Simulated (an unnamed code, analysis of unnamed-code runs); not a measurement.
# H_i (bond centre, by As) in AlAs (F-43m), charge 0, part 2 of 2

One charge state (0) of a hydrogen interstitial in AlAs (F-43m), run in a cell of 54 host atoms with 1 H put in.

unnamed code; plane-wave PAW DFT, PBE; relaxation and single points of a defect supercell.

So far: The starting structure; Relaxing the atoms, PBE.

## (3) Levels and charges at this geometry

Level of this step: plane-wave PAW DFT, PBE; single point of a neutral defect supercell on the structure relaxed with PBE; PAW set soft_1 (unnamed code).

Defect states can disperse in a cell of this size, so the energy is taken again at a 2×2×2 shifted mesh, on the relaxed structure. This run also reports how far each state near the gap is spread, and the spin density at the nuclei.

The sampling is now a 2×2×2 shifted mesh.

The input, q0_M1.point/input.yaml:

```yaml
crystal:
  checkpoint: "../q0_M1.relax_smeared.run"
  host: checkpoint
basis:
  ecutwfc: 420
  xc_grid: 2
hamiltonian:
  xc: pbe
  pseudopotentials: { kind: paw, paw: { folder: soft_1 } }
kpoints:
  mp_grid: { grid: [2, 2, 2], shift: [0.5, 0.5, 0.5] }
magnetization:
  spin_polarized: true
  initial_magnetization: 1
  spin_locking: { lock_magnetization: hard }
scf:
  occupations: { method: fermi_dirac, width: 0.01 }
  max_iter: 60
output:
  forces: true
  eigenvalues: true
  charged_corrections:
    epsilon: 9.51
    static_epsilon: 11.54
    defect_position: [0.375, 0.375, 0.541667]
  eigenstates: { localisation: true }
  populations: true
  efg: {}
  band_densities: [{ bands: [v1, v1] }, { bands: [c1, c1] }]
  write_density: true
  write_potential: true
  volumetric_format: npy
checkpoint:
  read: "../q0_M1.relax_smeared.run"
  write: "../q0_M1.point.run"
  compress: false
  write_wavefunctions: false
  write_every: 100000
```

Launch:

```
> dft run input.yaml --threads 4 --pin off --max-ram 7536MiB --backend cpu --events-out ev --progress --plain --runs-dir out
```

Numbers of over 12 decimals in the logs are rounded to 6 here.

Log:

```text
[...]
Warning: at least one further symmetry operation maps every atom of the structure, as the run holds it, onto an atom to within 2.69e-5 (fractional), and is not used: no operation is sought that the atoms, as the run holds them, miss by more than 2.00e-5, [...]
crystal.checkpoint: the structure is that of <dir>, a `relax` run, at its step 8: its result, under pbe at a charge of 0 e; 55 atoms read, 0 with a starting moment; crystal.structure_sha256 for this input is
[...]
Crystal: 55 atoms, lattice volume = 1268.332 Å³
Basis set: ecut = 420 eV, 24933 PW (Γ), exchange–correlation on 180×180×180 points (8 copies of the dense FFT grid, shifted against one another)
Bands: 299, of which v1, the nominal top of the filled ones, is band 244 counted from 1 (243 counted from 0)
Symmetry: 1 space group operations
[...]
k-points: 4 of 8 (time reversal used)
[...]
Starting moments: Σ|m| = 1 μB on 55 of 55 sites; this step starts from the density that it was given
[...]
iter 1 solved again at ethr=1.15e-4 eV; its pass at ethr=3.10e-3 eV (dr2=5.60e-1 eV) is discarded
[...]
SCF iter   9: F=-145668.634496 eV  HF=-145668.634496 eV  |F-HF|=2.73e-8  |Δ(HF+E_count)|=   2.86e-7  Δρ=5.02e-7 (↑5.02e-7 ↓4.65e-7)  dr2=2.01e-8  dr2_m=9.41e-11  M=1.000 μB ∫|m|=1.057 μB  ethr=2.05e-11  ⟨swp⟩=10.5  Hψ=14935  notcnv=0
SCF 1 converged in 9 iterations: F = -145668.634496 eV  dr2 = 2.01e-8
[...]
SCF converged after 9 iterations
Stability checked in part: among states of this total moment the steps that led to this state did not find it unstable. No probe was made; neither looks for a lower state of another moment (fixed_total_moment; see scf.lower_state_search)
Magnetization: 1.0000 μB (244.0000 up, 243.0000 down)
Absolute magnetization: 1.0574 μB (∫|ρ↑−ρ↓|, with the PAW one-centre terms)
[...]
Per-site moments (μB) at R_I (Å): [(0.00072329, 1.022568), (0.000268692, 1.021319), (0.00282027, 1.022848), [... 52 left out ...]
Free energy (F): -145668.634496 eV
[...]
Internal energy: -145668.634374 eV  (E = F + TS)
E sigma→0 (E₀):  -145668.634435 eV
Entropy (-TS):   -0.000122 eV (-0.002 meV/atom)
Fermi energy:    7.332453 (↑ 7.411634, ↓ 6.478467) eV
[...]
--- Forces (eV/Å), atoms counted from 1 ---
  atom   1  Al    -0.00858622    -0.00887158    -0.00545818
  atom   2  As     0.00462381     0.00472166    -0.01640012
  [... 9 atoms left out ...]
  atom  12  As     0.00436070    -0.09268334     0.03738019
  [... 3 atoms left out ...]
  atom  16  As    -0.01745485    -0.01424029     0.03189937
  [... 7 atoms left out ...]
  atom  24  As    -0.09263038     0.00376300     0.03759747
  [... 2 atoms left out ...]
  atom  27  Al     0.01622809     0.01646332    -0.13701638
  atom  28  As     0.16884867     0.16818618    -0.12068583
  atom  29  Al    -0.02316160    -0.02351864     0.00305859
  atom  30  As    -0.00555288    -0.00565462     0.10356838
  [... 2 atoms left out ...]
  atom  33  Al     0.12794677     0.01041676    -0.03327890
  [... 11 atoms left out ...]
  atom  45  Al     0.00969063     0.12848596    -0.03334569
  [... 9 atoms left out ...]
  atom  55  H     -0.00816418    -0.00827132    -0.01728194
  max |Σ_I F_I| component: 1.22e-5 eV/Å
--- PAW observables at the nuclei: V_zz in 10²¹ V/m², potentials from the cell's mean, atoms counted from 1 ---
  [... 22 lines on atoms farther from the defect left out ...]
  atom  12  As V_zz =    -2.549998   η = 0.4212   by run symmetry: allowed
            electrostatic potential = -4512.945130 V   contact ρ = 241348.615581 e/Å³   contact ρ_s (e/Å³): all electrons +0.279161, valence +0.279910
  [... 6 lines on atoms farther from the defect left out ...]
  atom  16  As V_zz =    +0.395042   η = 0.7148   by run symmetry: allowed
[...]
atom  24  As V_zz =    -2.551534   η = 0.4217   by run symmetry: allowed
[...]
atom  27  Al V_zz =    -0.742162   η = 0.2862   by run symmetry: allowed
[...]
atom  28  As V_zz =   +18.153996   η = 0.0284   by run symmetry: allowed
[...]
atom  29  Al V_zz =    +0.355906   η = 0.2334   by run symmetry: allowed
[...]
atom  30  As V_zz =    -2.428328   η = 0.5896   by run symmetry: allowed
[...]
atom  33  Al V_zz =    -0.755428   η = 0.1804   by run symmetry: allowed
[...]
atom  45  Al V_zz =    -0.755156   η = 0.1800   by run symmetry: allowed
[...]
atom  55  H  V_zz =    +1.221697   η = 0.0006   by run symmetry: allowed
[...]
--- Band table (eV; the first three rows and the last of 8) ---
[...]
[... further k-points left out ...]
--- Löwdin populations: 55 sites ---
  site symbol       q [e]    m [muB]
     0     Al      2.6242     0.0037
     1     As     15.3246     0.0013
  [... 9 atoms left out ...]
    11     As     15.3259     0.0116
  [... 3 atoms left out ...]
    15     As     15.3240     0.0041
  [... 7 atoms left out ...]
    23     As     15.3259     0.0116
  [... 2 atoms left out ...]
    26     Al      2.6227     0.0096
    27     As     15.1731     0.3829
    28     Al      2.6259     0.2071
    29     As     15.3269     0.0143
  [... 2 atoms left out ...]
    32     Al      2.6250     0.0130
  [... 11 atoms left out ...]
    44     Al      2.6250     0.0130
  [... 9 atoms left out ...]
    54      H      1.1135     0.0370
  spilling = 0.002919 (of n_electrons = 487.000000)
--- Band densities, each state counted as filled ---
  window                                       electrons  max residual (eV)  cut levels
  bands: [v1, v1]                    1.000000 + 1.000000             4.2e-4           0
  bands: [c1, c1]                    1.000000 + 1.000000             3.8e-4           0
```

It took 5.8 min on 4 threads of Arm Neoverse V2, shared host; peak memory 6.8 GiB; 23 min of CPU time.

Under PBE at a 2×2×2 shifted mesh the largest force component on this structure is 0.17 eV/Å, so it isn't at rest in these settings.

From eigenstates.tsv, first k-point; energies on the run's zero. The participation number counts the atoms that a state is spread over, of 55; bands count from 0.

| spin | band | energy (eV) | occupation | participation | largest share on | share |
| --- | --- | --- | --- | --- | --- | --- |
| down | 237 | 5.081 | 1.00 | 43.3 | As4 | 0.04 |
| down | 238 | 5.126 | 1.00 | 40.1 | As32 | 0.04 |
| down | 239 | 5.253 | 1.00 | 44.9 | As54 | 0.04 |
| down | 240 | 5.271 | 1.00 | 44.8 | As32 | 0.04 |
| down | 241 | 5.630 | 1.00 | 42.4 | As52 | 0.03 |
| down | 242 | 5.646 | 1.00 | 43.2 | As8 | 0.03 |
| down | 243 | 7.309 | 0.00 | 9.8 | As28 | 0.25 |
| down | 244 | 7.740 | 0.00 | 49.9 | Al17 | 0.03 |
| down | 245 | 7.774 | 0.00 | 49.7 | Al3 | 0.03 |
| down | 246 | 7.791 | 0.00 | 48.5 | Al5 | 0.03 |
| down | 247 | 7.859 | 0.00 | 49.3 | Al49 | 0.03 |
| up | 238 | 5.114 | 1.00 | 40.4 | As32 | 0.04 |
| up | 239 | 5.242 | 1.00 | 44.8 | As54 | 0.04 |
| up | 240 | 5.261 | 1.00 | 45.1 | As32 | 0.03 |
| up | 241 | 5.623 | 1.00 | 42.1 | As52 | 0.03 |
| up | 242 | 5.637 | 1.00 | 43.1 | As8 | 0.03 |
| up | 243 | 6.886 | 1.00 | 7.5 | As28 | 0.29 |
| up | 244 | 7.706 | 0.00 | 47.3 | Al17 | 0.04 |
| up | 245 | 7.744 | 0.00 | 49.6 | Al3 | 0.03 |
| up | 246 | 7.773 | 0.00 | 48.7 | Al17 | 0.03 |
| up | 247 | 7.837 | 0.00 | 48.9 | Al49 | 0.03 |
| up | 248 | 7.981 | 0.00 | 48.9 | Al1 | 0.04 |

Valence electrons by atom (Löwdin), nearest atoms first, with the excess over far atoms of the same element, which can also hold differences between inequivalent host sites (the log counts sites from 0):

```csv
atom,distance from the centre (Å),electrons,excess
H55,0.13,1.114,-
Al29,1.56,2.626,0.001
As28,1.88,15.173,-0.151
As12,3.18,15.326,0.002
As30,3.18,15.327,0.003
As24,3.18,15.326,0.002
Al33,3.24,2.625,0.001
Al27,3.24,2.623,-0.002
```

The largest moments in the atoms' spheres: As28 0.06, H55 0.05, Al29 0.02, Al7 0.01, Al19 0.01, Al25 0.01 μB.

Contact couplings A = (2/3) μ0 ge μB gN μN ρs / (2S h), for each element's most abundant magnetic isotope:

```csv
atom,isotope,distance from the centre (Å),contact spin density (e/Å³),A (MHz)
Al29,27Al,1.56,1.56,270.3
As28,75As,1.88,0.987,112.4
As32,75As,5.17,0.573,65.2
As44,75As,5.17,0.573,65.2
H55,1H,0.13,0.0964,63.9
As26,75As,5.17,0.432,49.2
Al7,27Al,5.12,0.232,40.0
Al19,27Al,5.12,0.232,40.0
Al25,27Al,5.12,0.187,32.4
As12,75As,3.18,0.279,31.8
```

Spin density in the ac plane at fractional y = 0.375, through the centre, with atoms of Al and As and H within 0.45 Å of it.

Ten even steps from '0' (-0.23 × 1e-2 e/Å³) to '9' (9.07 × 1e-2 e/Å³), each cell a mean:
```
0000000000000000000000000000000000
0000000000000000000000000000000000
0000000000000000000000000000000000
0000000000000000000000000000000000
0000000000000000000000000000000000
0000000000000000000000000000000000
0000000000000000000000000000000000
0000000011111000000000000000000000
0000000013555310000000000000000000
0000000012599621000000000000000000
0000000000259831000000000000000000
0000000000001100000000000000000000
0000000000000001100000000000000000
0000000000012466421000000000000000
0000000000001244431100000000000000
0000000000000000000000000000000000
0000000000000000111000000000000000
0000000000000001122100000000000000
0000000000000000111100000000000000
0000000000000000000000000000000000
0000000000000000000000000000000000
0000000000000000000000000000000000
0000000000000000000000000000000000
0000000000000000000000000000000000
```
Columns run along a (12.2 Å), rows up along c (12.2 Å). Atoms in or near the plane, at fractional coordinates: Al at (0.00, 0.00), As at (0.08, 0.09), Al at (0.00, 0.34), As at (0.08, 0.42), Al at (0.00, 0.67), As at (0.08, 0.75), Al at (0.33, 0.00), As at (0.42, 0.08), Al at (0.33, 0.32), As at (0.42, 0.75), Al at (0.67, 0.00), As at (0.75, 0.08), Al at (0.68, 0.32), As at (0.75, 0.42) and more.

Valence density in the ac plane at fractional y = 0.375, through the centre, with atoms of Al and As and H within 0.45 Å of it. It is the smooth field of the valence electrons, not physical close to the nuclei.

Ten steps, logarithmic in the rise over the least value, from '0' (0.02 × 1e0 e/Å³) to '9' (9.18 × 1e0 e/Å³), each cell a mean:
```
1122222222111222222221112222222221
2221100011222221100112222211001122
3332100001233321100001233321000012
3444211001234443210001234432100012
3577532111234686421111245764311012
3589843221234699643212235997432112
3356654322223456543322234576443222
2233333322112333333321123334333211
1222211122222221112221112222222221
2221100001233311000112222211000112
3332100000135531000001233221000012
3444310000024542100001234432100012
3577532100012343210001246764311012
3489853211122344322111235997432112
3356754322223456543222234576443222
2233333332123345544321123333333211
1222222222112233333322112222222211
2221100011222222222222222211000112
3332100001233321100011233321000012
3443210000234433110001234432100012
3577532101234675321001235664311012
3589853211234699642211235897432112
3346754322223467643322234577543222
2333333332112334433321123344433211
```
Columns run along a (12.2 Å), rows up along c (12.2 Å). Atoms in or near the plane, at fractional coordinates: Al at (0.00, 0.00), As at (0.08, 0.09), Al at (0.00, 0.34), As at (0.08, 0.42), Al at (0.00, 0.67), As at (0.08, 0.75), Al at (0.33, 0.00), As at (0.42, 0.08), Al at (0.33, 0.32), As at (0.42, 0.75), Al at (0.67, 0.00), As at (0.75, 0.08), Al at (0.68, 0.32), As at (0.75, 0.42) and more.

Electrostatic potential energy in the ac plane at fractional y = 0.375, through the centre, with atoms of Al and As and H within 0.45 Å of it. With pseudopotentials it is smooth inside the atoms' cores, unlike the true potential.

Ten even steps from '0' (-11 eV) to '9' (10 eV), each cell a mean:
```
3037888861231278888721420588888413
0037899986210268999974101589999852
6567899999865578999998755689999997
5224799999873125899999852358999998
3043158888860242379999720322699998
5159505654563188137777740793177777
4422204510024312016521354132056312
1265446730211564457401214643366102
3037899873101588998721320588887402
0037999998654689999974101589999852
6567999999961279999998755689999987
6224799999983038999999742258999998
4033158999998657899999721422699998
6149605888887301378888741793177777
4522303653356301026642454132055212
1265335620112520003510113543466113
3037888850341265225631430478887403
0037999985110168888874110378999852
6567999998754578999998644578999987
5224799999874347999999863358999998
4033158999861121489999830212699998
6149605777772287137777750683177777
4522303641135224116521354133045312
1255336630222553246402214532266113
```
Columns run along a (12.2 Å; values clipped at the 3rd and 97th percentile), rows up along c (12.2 Å). Atoms in or near the plane, at fractional coordinates: Al at (0.00, 0.00), As at (0.08, 0.09), Al at (0.00, 0.34), As at (0.08, 0.42), Al at (0.00, 0.67), As at (0.08, 0.75), Al at (0.33, 0.00), As at (0.42, 0.08), Al at (0.33, 0.32), As at (0.42, 0.75), Al at (0.67, 0.00), As at (0.75, 0.08), Al at (0.68, 0.32), As at (0.75, 0.42) and more.

From the caveats of place-levels on the PBE run of this state at a 2×2×2 shifted mesh, each cut to its opening words:

- charge 0 (1 μB): its moments are held at its close (magnetization.spin_locking), by a field of 0.023 eV a Bohr magneton, and its energy and levels are of the state that this [...]

## (4) Summary of results

```yaml
charge: 0
total_moment: 1.00 μB, locked in the input
energy_gained_in_the_first_finished_relaxation_of_this_state_as_set_up: 4.34 eV, from the start as set up
largest_displacement_from_the_places_given_at_the_start: 0.64 Å
neighbours_of_h55: Al 1.69, As 1.75, Al 3.16, Al 3.16, Al 3.16, As 3.27, As 3.27, As 3.27 Å
states_at_the_filling_edge: highest filled above lowest empty
```

What this shows: At charge 0 the cell relaxes by 4.34 eV from its start (a figure that depends in part on that start) in its first finished relaxation; after the last one (PBE) atoms stand up to 0.64 Å from the places given at the start. place-levels (PBE) holds charge 0 at 1 μB, and puts (+1/0) at 1.41 eV above the valence top, with a gap of 1.50 eV. The energy fell by 4.342 eV from the randomly displaced start; against the sites as typed, As28 ends farthest off, by 0.64 Å, once the mean shift is taken out. Under PBE at a 2×2×2 shifted mesh, the highest filled level lies above the lowest empty one, over k-points or spin channels, under a smearing of 0.01 eV. Limits: PBE makes the gap too small and tends to spread out bound carriers; force components of up to 0.17 eV/Å remain in a run at the final settings.

[Logs are printed without paths, hosts, clocks, repeated set-up lines and the standing remarks that a program may print on its own settings, such as how far it seeks lower states.]

[Hosts, paths, dates, database ids (printed as entryN), source tags and the programs' standing remarks are cut or masked in the printed files.]

[A defect's name tells the site on which it was built; relaxed atoms can leave that site.]

[For some hosts the program warned that the k-mesh of the response run may be too coarse for force constants and the static dielectric constant; such warnings are not shown here.]
